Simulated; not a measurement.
**Collinear magnetic orders of DyClO**

A self-consistent run ends on one state, which hangs on the start. Several orders of DyClO are therefore started and their energies compared.

Main program and level: unnamed code; PBE with U = 6 eV on Dy f; plane-wave spin-polarised DFT, collinear, default PAW files, self-consistent single point.

**What experiment says.**

For DyOCl, tetragonal PbFCl-type (flux-grown single crystal, field-polarised state, 2 K), “DyOCl: a rare-earth based two-dimensional van der Waals material with strong magnetic anisotropy” (2021, arxiv:2112.12556) gives, by magnetometry: moment (saturated moment per Dy, field along a) 9.2 μB [field-polarised state above 25 kOe, not the zero-field antiferromagnetic ground state …].

In doubt: warnings of the run leave room for a lower electronic state, so energies may not be the lowest and differences between runs may mislead; a part-filled 4f shell, where there is one, can sit in one of many states, so energies may not be the lowest and differences between runs may mislead.

### Step 1. The structure

It takes space group P4/nmm (No. 129, tetragonal). Conventional cell: a = 3.910 Å, b = 3.910 Å, c = 6.724 Å, α = 90.00°, β = 90.00°, γ = 90.00°. Dy has 4 O at 2.25 Å and 6 Cl at 3.09 to 3.62 Å and 4 Dy at 3.56 Å nearest. Nearest to Cl lie 6 Dy at 3.09 to 3.62 Å and 4 O at 3.18 Å. Nearest to O lie 4 Dy at 2.25 Å. Farther neighbours and most contacts between anions are not listed.

### Step 2. Run 1 (ferro ++)

The first start has every moment pointing the same way.

input.yaml

```yaml
crystal:
  lattice:
    - [3.910189, 0.0, 0.0]
    - [0.0, 3.910189, 0.0]
    - [0.0, 0.0, 6.723644]
  atoms:
    - { symbol: Dy, position: [0.0, 0.5, 0.166866], spin: 5.0 }
    - { symbol: Dy, position: [0.5, 0.0, 0.833134], spin: 5.0 }
    - { symbol: Cl, position: [0.0, 0.5, 0.627766] }
    - { symbol: Cl, position: [0.5, 0.0, 0.372234] }
    - { symbol: O, position: [0.0, 0.0, 0.0] }
    - { symbol: O, position: [0.5, 0.5, 0.0] }
magnetization:
  spin_polarized: true
kpoints:
  mp_grid: { grid: [6, 6, 4] }
hamiltonian:
  xc: pbe
  hubbard: { sites: [{ species: Dy, l: f, u_eff: 6.0 }] }
scf:
  occupations: { method: fermi_dirac, width: 0.1 }
checkpoint:
  write: ground.run
  compress: false
  write_wavefunctions: false
  write_every: 100000
output:
  write_density: true
  write_potential: true
  elf: true
  volumetric_format: npy
```

Started as:

```bash
dft run input.yaml --threads 4 --pin off --max-ram 8192MiB --backend cpu --events-out ev --progress --plain --runs-dir out
```

Numbers of over 12 decimals in the logs are rounded to 6 here.

The log of the run:

```text
Dy: projections on atomic orbitals take those of the free atom [Kr 4d10] 4f10 5s2 5p6 5d0 6s2, of charge +0.00 (hamiltonian.pseudopotentials.projection_atoms); the dataset's partial waves leave at most 3.1e-4 of an orbital's norm unspanned inside its sphere
Cl: projections on atomic orbitals take those of the free atom [Ne] 3s2 3p5, of charge +0.00 (hamiltonian.pseudopotentials.projection_atoms); the dataset's partial waves leave at most 2.1e-7 of an orbital's norm unspanned inside its sphere
O: projections on atomic orbitals take those of the free atom [He] 2s2 2p4, of charge +0.00 (hamiltonian.pseudopotentials.projection_atoms); the dataset's partial waves leave at most 1.9e-8 of an orbital's norm unspanned inside its sphere
Engine: dft, aarch64-unknown-linux-gnu
Pseudopotentials: kind: paw
Pseudopotential: Dy, paw, valence charge 20, recommended cutoff 420 eV (normal), Dy.paw
Pseudopotential: Cl, paw, valence charge 7, recommended cutoff 420 eV (normal), Cl.paw
Pseudopotential: O, paw, valence charge 6, recommended cutoff 420 eV (normal), O.paw
Functional definition: PBE
  parameter kappa = 0.804
  parameter beta = 0.066725
  exchange = pbe_x(kappa = kappa, mu = beta*pi^2/3)
  correlation = pbe_c(beta = beta)
Crystal: 6 atoms, lattice volume = 102.802 Å³
Basis set: ecut = 420 eV, 2047 PW (Γ)
Bands: 48, of which v1, the nominal top of the filled ones, is band 33 counted from 1 (32 counted from 0)
Symmetry: 16 space group operations
Space group: P4/nmm (ITA 129), of the structure as read, at distance tolerance 4.7e-5 Å
Magnetic group: BNS 129.411 (UNI 1071), of the structure as read, at distance tolerance 4.7e-5 Å
k-points: 30 of 144
Non-local potential: Dy, projectors of the file, l = 0: 3, l = 1: 2, l = 2: 2, l = 3: 3
Non-local potential: Cl, projectors of the file, l = 0: 2, l = 1: 2, l = 2: 2
Non-local potential: O, projectors of the file, l = 0: 2, l = 1: 2, l = 2: 1
PAW form: soft (Blöchl's): semilocal exchange-correlation on the pseudo side does not see the compensation charge
PAW one-centre angular grid: Dy, 590 points (default); XC on 64 Gauss nodes
PAW one-centre angular grid: Cl, 110 points (default); XC on 64 Gauss nodes
PAW one-centre angular grid: O, 110 points (default); XC on 64 Gauss nodes
Initial density: superposition of atomic densities (chi_scale 0.1, normalization cell, long waves kept (reshape's long-wave potential 0.07 eV rms))
Initial wavefunctions: pseudopotential atomic-orbital guess
Functional: x = pbe(κ = 0.804, μ = 0.219515), c = pbe(β = 0.066725)
SCF iter   1: F=—  HF=-24518.683646 eV  |F-HF|=—  |Δ(HF+E_count)|=         —  Δρ=4.92e-2 (↑4.92e-2 ↓4.24e-2)  dr2=1.54e1  dr2_m=7.06e-1  M=9.716 μB ∫|m|=9.727 μB  β_m=0.30  ethr=3.10e-3  ⟨swp⟩=5.3  Hψ=10611  notcnv=0  defer=43
preconditioner: auto → Kerker (q_TF=auto, 2.534 Å⁻¹)  [metal: Δε(μ)=0.023 eV  Ē_g=14.780 eV  σ=0.100 eV  W_gap=0.06  n_scr=36 (ndim 8)  ℏωp=28.8 eV  f_vac=0.000  D(μ)=2.44/eV (n_scr^D=16)]
spin=Collinear: Kerker preconditioning applied to the charge; magnetization (m = ρ↑ − ρ↓) channel mixes plain (no charge-response kernel on spin).
SCF iter   2: F=—  HF=-24516.790083 eV  |F-HF|=—  |Δ(HF+E_count)|=    1.89e0  Δρ=4.07e-2 (↑3.27e-2 ↓4.07e-2)  dr2=6.45e0  dr2_m=6.95e-1  M=9.932 μB ∫|m|=9.934 μB  β_m=0.64  ethr=3.10e-3  ⟨swp⟩=3.1  Hψ=4558  notcnv=0  defer=1
preconditioner: auto → Resta (q_TF=auto, 2.534 Å⁻¹)  ε∞=4.9  [insulator: Δε(μ)=3.155 eV  Ē_g=14.582 eV  σ=0.100 eV  W_gap=0.65  n_scr=36 (ndim 8)  ℏωp=28.8 eV  f_vac=0.000  D(μ)=0.89/eV (n_scr^D=2)  ε∞_Penn≈4.9]
spin=Collinear: Resta preconditioning applied to the charge; magnetization (m = ρ↑ − ρ↓) channel mixes plain (no charge-response kernel on spin).
SCF iter   3: F=—  HF=-24517.218201 eV  |F-HF|=—  |Δ(HF+E_count)|=   4.28e-1  Δρ=1.52e-2 (↑1.52e-2 ↓7.90e-3)  dr2=1.52e0  dr2_m=2.68e-2  M=10.000 μB ∫|m|=10.117 μB  β_m=0.60  ethr=3.10e-3  ⟨swp⟩=3.3  Hψ=6083  notcnv=0  defer=2
SCF iter   4: F=—  HF=-24516.208289 eV  |F-HF|=—  |Δ(HF+E_count)|=    1.01e0  Δρ=9.15e-3 (↑5.94e-3 ↓9.15e-3)  dr2=5.08e-1  dr2_m=3.37e-2  M=10.000 μB ∫|m|=10.155 μB  β_m=0.59  ethr=2.30e-3  ⟨swp⟩=3.2  Hψ=6246  notcnv=0
SCF iter   5: F=—  HF=-24516.147815 eV  |F-HF|=—  |Δ(HF+E_count)|=   6.05e-2  Δρ=7.27e-3 (↑4.21e-3 ↓7.27e-3)  dr2=2.22e-1  dr2_m=1.77e-2  M=10.000 μB ∫|m|=10.152 μB  β_m=0.79  ethr=7.69e-4  ⟨swp⟩=3.2  Hψ=4331  notcnv=0  defer=1
SCF iter   6: F=—  HF=-24516.138776 eV  |F-HF|=—  |Δ(HF+E_count)|=   9.04e-3  Δρ=3.71e-3 (↑3.63e-3 ↓3.71e-3)  dr2=4.57e-2  dr2_m=6.56e-4  M=10.000 μB ∫|m|=10.136 μB  β_m=0.68  ethr=3.36e-4  ⟨swp⟩=3.4  Hψ=6061  notcnv=0  defer=2
SCF iter   7: F=—  HF=-24516.141155 eV  |F-HF|=—  |Δ(HF+E_count)|=   2.38e-3  Δρ=1.04e-3 (↑8.69e-4 ↓1.04e-3)  dr2=4.10e-3  dr2_m=1.05e-4  M=10.000 μB ∫|m|=10.126 μB  β_m=0.75  ethr=6.93e-5  ⟨swp⟩=2.2  Hψ=5464  notcnv=0
SCF iter   8: F=—  HF=-24516.144477 eV  |F-HF|=—  |Δ(HF+E_count)|=   3.32e-3  Δρ=7.13e-4 (↑2.21e-4 ↓7.13e-4)  dr2=5.90e-4  dr2_m=1.36e-4  M=10.000 μB ∫|m|=10.107 μB  β_m=0.87  ethr=6.21e-6  ⟨swp⟩=2.6  Hψ=5042  notcnv=0
SCF iter   9: F=—  HF=-24516.144806 eV  |F-HF|=—  |Δ(HF+E_count)|=   3.29e-4  Δρ=1.31e-4 (↑1.31e-4 ↓9.92e-5)  dr2=1.02e-4  dr2_m=2.15e-6  M=10.000 μB ∫|m|=10.101 μB  β_m=0.94  ethr=8.94e-7  ⟨swp⟩=2.1  Hψ=5042  notcnv=0
Symmetry: 8 space group operations
k-points: 30 of 144 (time reversal used)
Initial density: handed on by an earlier stage of this run
SCF iter   1: F=—  HF=-24516.249916 eV  |F-HF|=—  |Δ(HF+E_count)|=         —  Δρ=2.25e-2 (↑3.19e-4 ↓2.25e-2)  dr2=8.07e-2  dr2_m=1.20e-1  M=10.000 μB ∫|m|=10.086 μB  ethr=1.52e-6  ⟨swp⟩=8.5  Hψ=15792  notcnv=0  defer=131
iteration 1: the SCF starts in the orbital order of the open f shells that the search before it chose, by its bands or by converging an SCF in each of two, with that order's moments; no other order was found more than 0.2 meV higher (one found slightly lower counts as degenerate)
preconditioner: auto → Resta (q_TF=auto, 2.534 Å⁻¹)  ε∞=5.1  [insulator: Δε(μ)=4.939 eV  Ē_g=14.304 eV  σ=0.100 eV  W_gap=1.00  n_scr=36 (ndim 8)  ℏωp=28.8 eV  f_vac=0.004  D(μ)=0.00/eV (n_scr^D=0)  ε∞_Penn≈5.1]
spin=Collinear: Resta preconditioning applied to the charge; magnetization (m = ρ↑ − ρ↓) channel mixes plain (no charge-response kernel on spin).
[...]
SCF iter  27: F=—  HF=-24516.271351 eV  |F-HF|=—  |Δ(HF+E_count)|=   1.49e-5  Δρ=7.27e-5 (↑1.34e-5 ↓7.27e-5)  dr2=1.50e-6  dr2_m=1.38e-6  M=10.000 μB ∫|m|=10.102 μB  β_m=0.00  ethr=4.26e-12  ⟨swp⟩=4.2  Hψ=8356  notcnv=0
SCF iter  28: F=—  HF=-24516.271364 eV  |F-HF|=—  |Δ(HF+E_count)|=   1.29e-5  Δρ=6.19e-5 (↑1.78e-5 ↓6.19e-5)  dr2=1.15e-6  dr2_m=1.13e-6  M=10.000 μB ∫|m|=10.102 μB  β_m=0.00  ethr=4.26e-12  ⟨swp⟩=3.9  Hψ=7672  notcnv=0
SCF iter  29: F=—  HF=-24516.271393 eV  |F-HF|=—  |Δ(HF+E_count)|=   2.98e-5  Δρ=3.55e-5 (↑2.19e-5 ↓3.55e-5)  dr2=6.10e-7  dr2_m=5.35e-7  M=10.000 μB ∫|m|=10.102 μB  β_m=0.00  ethr=4.26e-12  ⟨swp⟩=4.4  Hψ=8874  notcnv=0
SCF iter  30: F=—  HF=-24516.271414 eV  |F-HF|=—  |Δ(HF+E_count)|=   2.09e-5  Δρ=2.06e-5 (↑1.39e-5 ↓2.06e-5)  dr2=4.42e-7  dr2_m=1.58e-7  M=10.000 μB ∫|m|=10.102 μB  β_m=0.00  ethr=4.26e-12  ⟨swp⟩=4.9  Hψ=9724  notcnv=0
SCF iter  31: F=—  HF=-24516.271417 eV  |F-HF|=—  |Δ(HF+E_count)|=   3.01e-6  Δρ=1.49e-5 (↑4.15e-6 ↓1.49e-5)  dr2=1.01e-7  dr2_m=6.16e-8  M=10.000 μB ∫|m|=10.102 μB  β_m=0.01  ethr=4.26e-12  ⟨swp⟩=4.9  Hψ=9721  notcnv=0
SCF iter  32: F=—  HF=-24516.271419 eV  |F-HF|=—  |Δ(HF+E_count)|=   1.28e-6  Δρ=1.46e-5 (↑1.41e-5 ↓1.46e-5)  dr2=3.05e-7  dr2_m=1.11e-7  M=10.000 μB ∫|m|=10.102 μB  β_m=0.03  ethr=4.26e-12  ⟨swp⟩=6.9  Hψ=13324  notcnv=0
SCF iter  33: F=—  HF=-24516.271417 eV  |F-HF|=—  |Δ(HF+E_count)|=   1.66e-6  Δρ=1.24e-5 (↑4.61e-6 ↓1.24e-5)  dr2=8.47e-8  dr2_m=4.63e-8  M=10.000 μB ∫|m|=10.102 μB  β_m=0.08  ethr=4.26e-12  ⟨swp⟩=3.4  Hψ=14901  notcnv=0
SCF iter  34: F=—  HF=-24516.271414 eV  |F-HF|=—  |Δ(HF+E_count)|=   2.45e-6  Δρ=6.73e-6 (↑3.79e-6 ↓6.73e-6)  dr2=3.71e-8  dr2_m=1.63e-8  M=10.000 μB ∫|m|=10.102 μB  β_m=0.17  ethr=4.26e-12  ⟨swp⟩=7.2  Hψ=13676  notcnv=0
SCF iter  35: F=—  HF=-24516.271418 eV  |F-HF|=—  |Δ(HF+E_count)|=   3.60e-6  Δρ=9.53e-6 (↑9.53e-6 ↓9.30e-6)  dr2=1.20e-7  dr2_m=5.40e-8  M=10.000 μB ∫|m|=10.102 μB  β_m=0.52  ethr=4.26e-12  ⟨swp⟩=7.4  Hψ=14157  notcnv=0
SCF iter  36: F=-24516.271418 eV  HF=-24516.271418 eV  |F-HF|=5.03e-8  |Δ(HF+E_count)|=   2.20e-7  Δρ=3.26e-6 (↑2.61e-6 ↓3.26e-6)  dr2=9.73e-9  dr2_m=4.86e-9  M=10.000 μB ∫|m|=10.102 μB  ethr=4.26e-12  ⟨swp⟩=2.1  Hψ=10856  notcnv=0
SCF 1 converged in 36 iterations: F = -24516.271418 eV  dr2 = 9.73e-9
  greatest PAW one-centre occupation: 1.000 electrons in one spin orbital (limit 2), on the Dy atom at site 1 (counted from 0), in its partial waves of l = 0
Following the negative reading down, search 1: the free energy F (with its fill's electron-count term) along its direction. At the converged state itself: F - F(close) = +3.638e-12 eV
  point 1 (+, 4.0e-4 eV away): F - F(close) = +1.305e-5 eV
  point 2 (+, 1.6e-3 eV away): F - F(close) = +4.947e-5 eV
  point 3 (+, 6.4e-3 eV away): F - F(close) = +1.941e-4 eV
  point 4 (-, 4.0e-4 eV away): F - F(close) = +1.105e-5 eV
  point 5 (-, 1.6e-3 eV away): F - F(close) = +4.501e-5 eV
  point 6 (-, 6.4e-3 eV away): F - F(close) = +1.822e-4 eV
The result is that of the SCF whose close was followed: no lower state was reached; 0 iterations were spent on what was left
The SCF converged. Along the directions that its mixing steps explored, a Ritz value of the dielectric operator 1 − χ₀K read negative at each of the last 4 readings (its real part and the size of its imaginary part sum to between -40 and -0.36).
SCF converged after 45 iterations (9 of them in the search for the orbital order of the open f shells)
Magnetization: 10.0000 μB (38.0000 up, 28.0000 down)
Absolute magnetization: 10.0979 μB (∫|ρ↑−ρ↓|, with the PAW one-centre terms)
Spin contamination: 0.0092 ħ² per cell (⟨S²⟩ above its minimum at these occupations)
Per-site moments (μB) at R_I (Å): [(4.912645, 0.929834), (4.912645, 0.929834), (-0.00588288, 1.274849), (-0.00588288, 1.274849), (-0.013190, 0.929834), (-0.013190, 0.929834)]
Free energy (F): -24516.271418 eV
Harris-Foulkes:  -24516.271418 eV  (|F-HF|=5.03e-8)
Internal energy: -24516.271418 eV  (E = F + TS)
E sigma→0 (E₀):  -24516.271418 eV
Entropy (-TS):   -0.000000 eV (-0.000 meV/atom)
Fermi energy:    10.913168 eV
--- Per-component energies (eV) ---
  E_band       = -76.639285
  E_kinetic    = 1427.134731
  E_local      = -8916.175358  (includes V_loc(G=0)·N_el)
  E_nonlocal   = 1652.688910
  E_hartree    = 3685.623898
  E_xc         = -740.340921
  E_vxc        = -869.166217  (∫ρ·V_xc dr)
  E_hubbard    = 0.540396  (on-site DFT+U / exact-exchange correction)
  E_vhub       = -53.072153  (the Hubbard potential's part of the band-sum identity)
  E_paw        = -15425.945478  (= ΣΔE_a)
  E_vpaw       = -689.305118  (= ΣTr[D̂ρ^β])
  E_aug_tail   = 0.005062  (compensation charges beyond the density's cutoff)
  E_ewald      = -6199.802659
  E_smearing   = -0.000000  (= −TS)
  E_closure    = -0.000000  (closes the sum)
  Σ components = -24516.271418   (vs F -24516.271418, Δ=0.00e0)
--- Band table (eV; the first three rows and the last of 60) ---
  k-point 0 ↑: bands = [... 29 lower, 6.7656, 6.7841, 7.1184, 7.1184, 8.0941, 8.0941, 8.5687, 9.1046, ... 11 higher]
  k-point 1 ↑: bands = [... 29 lower, 6.7578, 7.0231, 7.0231, 7.0981, 8.2585, 8.2585, 8.3926, 9.0245, ... 11 higher]
  k-point 2 ↑: bands = [... 29 lower, 6.7498, 6.9372, 6.9372, 7.4028, 8.1540, 8.4528, 8.4528, 8.9007, ... 11 higher]
  k-point 29 ↓: bands = [... 29 lower, 13.0463, 13.0723, 13.0723, 13.3848, 13.3848, 13.6482, 13.6482, 13.9634, ... 11 higher]
Occupation matrices written to <dir>
```

It took 85 s on 4 threads of Arm Neoverse V2, shared host; peak memory 0.69 GiB; 5.3 min of CPU time.

The column dr2 measures how far the density is from self-consistency, as an energy; F and HF (Harris–Foulkes) agree once it is small.

Site moment by atom:

| atom | site moment (μB) |
| --- | --- |
| Dy1 | 4.91 |
| Dy2 | 4.91 |
| Cl3 | -0.01 |
| Cl4 | -0.01 |
| O5 | -0.01 |
| O6 | -0.01 |

The run ends ferromagnetic, with moments up to 4.91 μB.

Spin density in the ac plane at fractional y = 0.000, with atoms of Dy and Cl and O within 0.2 Å of it.

Ten even steps from '0' (0 e/Å³) to '9' (15 e/Å³), each cell a mean:
```
00000000000000
00000000000000
00000135200000
00000269510000
00000147300000
00000011000000
00000000000000
00000000000000
00000000000000
00000000000000
00000000000000
00000000000000
00000000000000
00000000000000
00000000000000
00000000000000
00000000000000
00000000000000
00000000000000
00000000000000
00000000000000
00000000000000
00000000000000
00000000000000
```
Columns run along a (3.9 Å), rows up along c (6.7 Å). Atoms in or near the plane, at fractional coordinates: Dy at (0.50, 0.83), Cl at (0.50, 0.37), O at (0.00, 0.00).

Valence density in the ac plane at fractional y = 0.000, with atoms of Dy and Cl and O within 0.2 Å of it. It is the smooth field of the valence electrons, not physical close to the nuclei.

Ten steps, logarithmic in the rise over the least value, from '0' (0 e/Å³) to '9' (27 e/Å³), each cell a mean:
```
66422233322246
54322456542234
32224688753222
11124799863111
00014689863100
00013567642100
00001344421000
00000112110000
00000000000000
00000000000000
00000111110000
00001222211000
00012344331000
00013443432100
00013430343100
00013432342100
00012344432100
00011233321000
00001112110000
10000000000000
22100000000012
43210000000134
65320000001246
76421111111356
```
Columns run along a (3.9 Å), rows up along c (6.7 Å). Atoms in or near the plane, at fractional coordinates: Dy at (0.50, 0.83), Cl at (0.50, 0.37), O at (0.00, 0.00).

ELF in the ac plane at fractional y = 0.000, with atoms of Dy and Cl and O within 0.2 Å of it. It is the smooth field of the valence electrons, not physical close to the nuclei.

Values, 24 rows by 14 columns, each cell a mean:
```
0.55 0.72 0.79 0.46 0.20 0.40 0.57 0.60 0.55 0.31 0.22 0.59 0.81 0.68
0.79 0.81 0.66 0.29 0.35 0.69 0.79 0.79 0.78 0.60 0.27 0.38 0.76 0.81
0.76 0.68 0.37 0.22 0.55 0.78 0.67 0.54 0.71 0.74 0.44 0.21 0.49 0.71
0.48 0.35 0.15 0.27 0.67 0.76 0.40 0.12 0.52 0.77 0.57 0.19 0.19 0.40
0.17 0.11 0.08 0.29 0.68 0.79 0.54 0.32 0.63 0.79 0.59 0.19 0.07 0.13
0.04 0.04 0.05 0.22 0.60 0.79 0.77 0.73 0.79 0.76 0.49 0.14 0.03 0.04
0.03 0.03 0.03 0.11 0.39 0.64 0.67 0.66 0.68 0.58 0.30 0.07 0.03 0.03
0.03 0.03 0.02 0.04 0.11 0.23 0.27 0.27 0.26 0.19 0.08 0.03 0.02 0.03
0.03 0.03 0.02 0.03 0.04 0.05 0.06 0.06 0.06 0.05 0.03 0.02 0.02 0.03
0.02 0.02 0.02 0.04 0.10 0.19 0.26 0.28 0.24 0.16 0.08 0.04 0.02 0.02
0.01 0.02 0.04 0.14 0.38 0.62 0.74 0.77 0.72 0.55 0.30 0.10 0.03 0.02
0.01 0.02 0.10 0.35 0.65 0.82 0.87 0.89 0.87 0.78 0.58 0.26 0.06 0.02
0.02 0.05 0.27 0.61 0.81 0.87 0.87 0.86 0.87 0.86 0.77 0.52 0.17 0.04
0.02 0.10 0.43 0.73 0.84 0.83 0.72 0.64 0.76 0.85 0.83 0.67 0.30 0.07
0.03 0.14 0.53 0.79 0.86 0.78 0.50 0.30 0.58 0.83 0.85 0.74 0.39 0.10
0.04 0.15 0.53 0.79 0.87 0.81 0.59 0.43 0.66 0.85 0.86 0.74 0.39 0.10
0.04 0.10 0.41 0.73 0.85 0.86 0.79 0.75 0.81 0.86 0.83 0.66 0.29 0.08
0.04 0.06 0.18 0.47 0.72 0.83 0.84 0.84 0.84 0.81 0.67 0.38 0.12 0.05
0.10 0.08 0.08 0.19 0.42 0.65 0.73 0.75 0.72 0.59 0.35 0.14 0.07 0.08
0.39 0.31 0.16 0.08 0.11 0.24 0.36 0.40 0.34 0.19 0.09 0.09 0.20 0.34
0.70 0.64 0.44 0.20 0.07 0.06 0.08 0.10 0.08 0.06 0.09 0.26 0.52 0.66
0.81 0.80 0.70 0.46 0.17 0.04 0.02 0.02 0.03 0.07 0.24 0.54 0.75 0.80
0.62 0.74 0.79 0.62 0.25 0.05 0.03 0.03 0.03 0.09 0.36 0.70 0.80 0.71
0.33 0.63 0.80 0.62 0.21 0.09 0.13 0.15 0.12 0.10 0.32 0.71 0.79 0.54
```
Columns run along a (3.9 Å), rows up along c (6.7 Å). Atoms in or near the plane, at fractional coordinates: Dy at (0.50, 0.83), Cl at (0.50, 0.37), O at (0.00, 0.00).

(Part 1 of 3 ends here.)

[Logs and program files are shortened in this print: banners, set-up blocks, solver, clock and traceback lines can be left out without a mark of their own.]

[Logs are printed without paths, hosts, clocks, repeated set-up lines and the standing remarks that a program may print on its own settings, such as how far it seeks lower states.]

[Hosts, paths, dates, database ids (printed as entryN), source tags and the programs' standing remarks are cut or masked in the printed files.]

[Where a cell is said to come from a database of computed structures, the database is the Materials Project.]
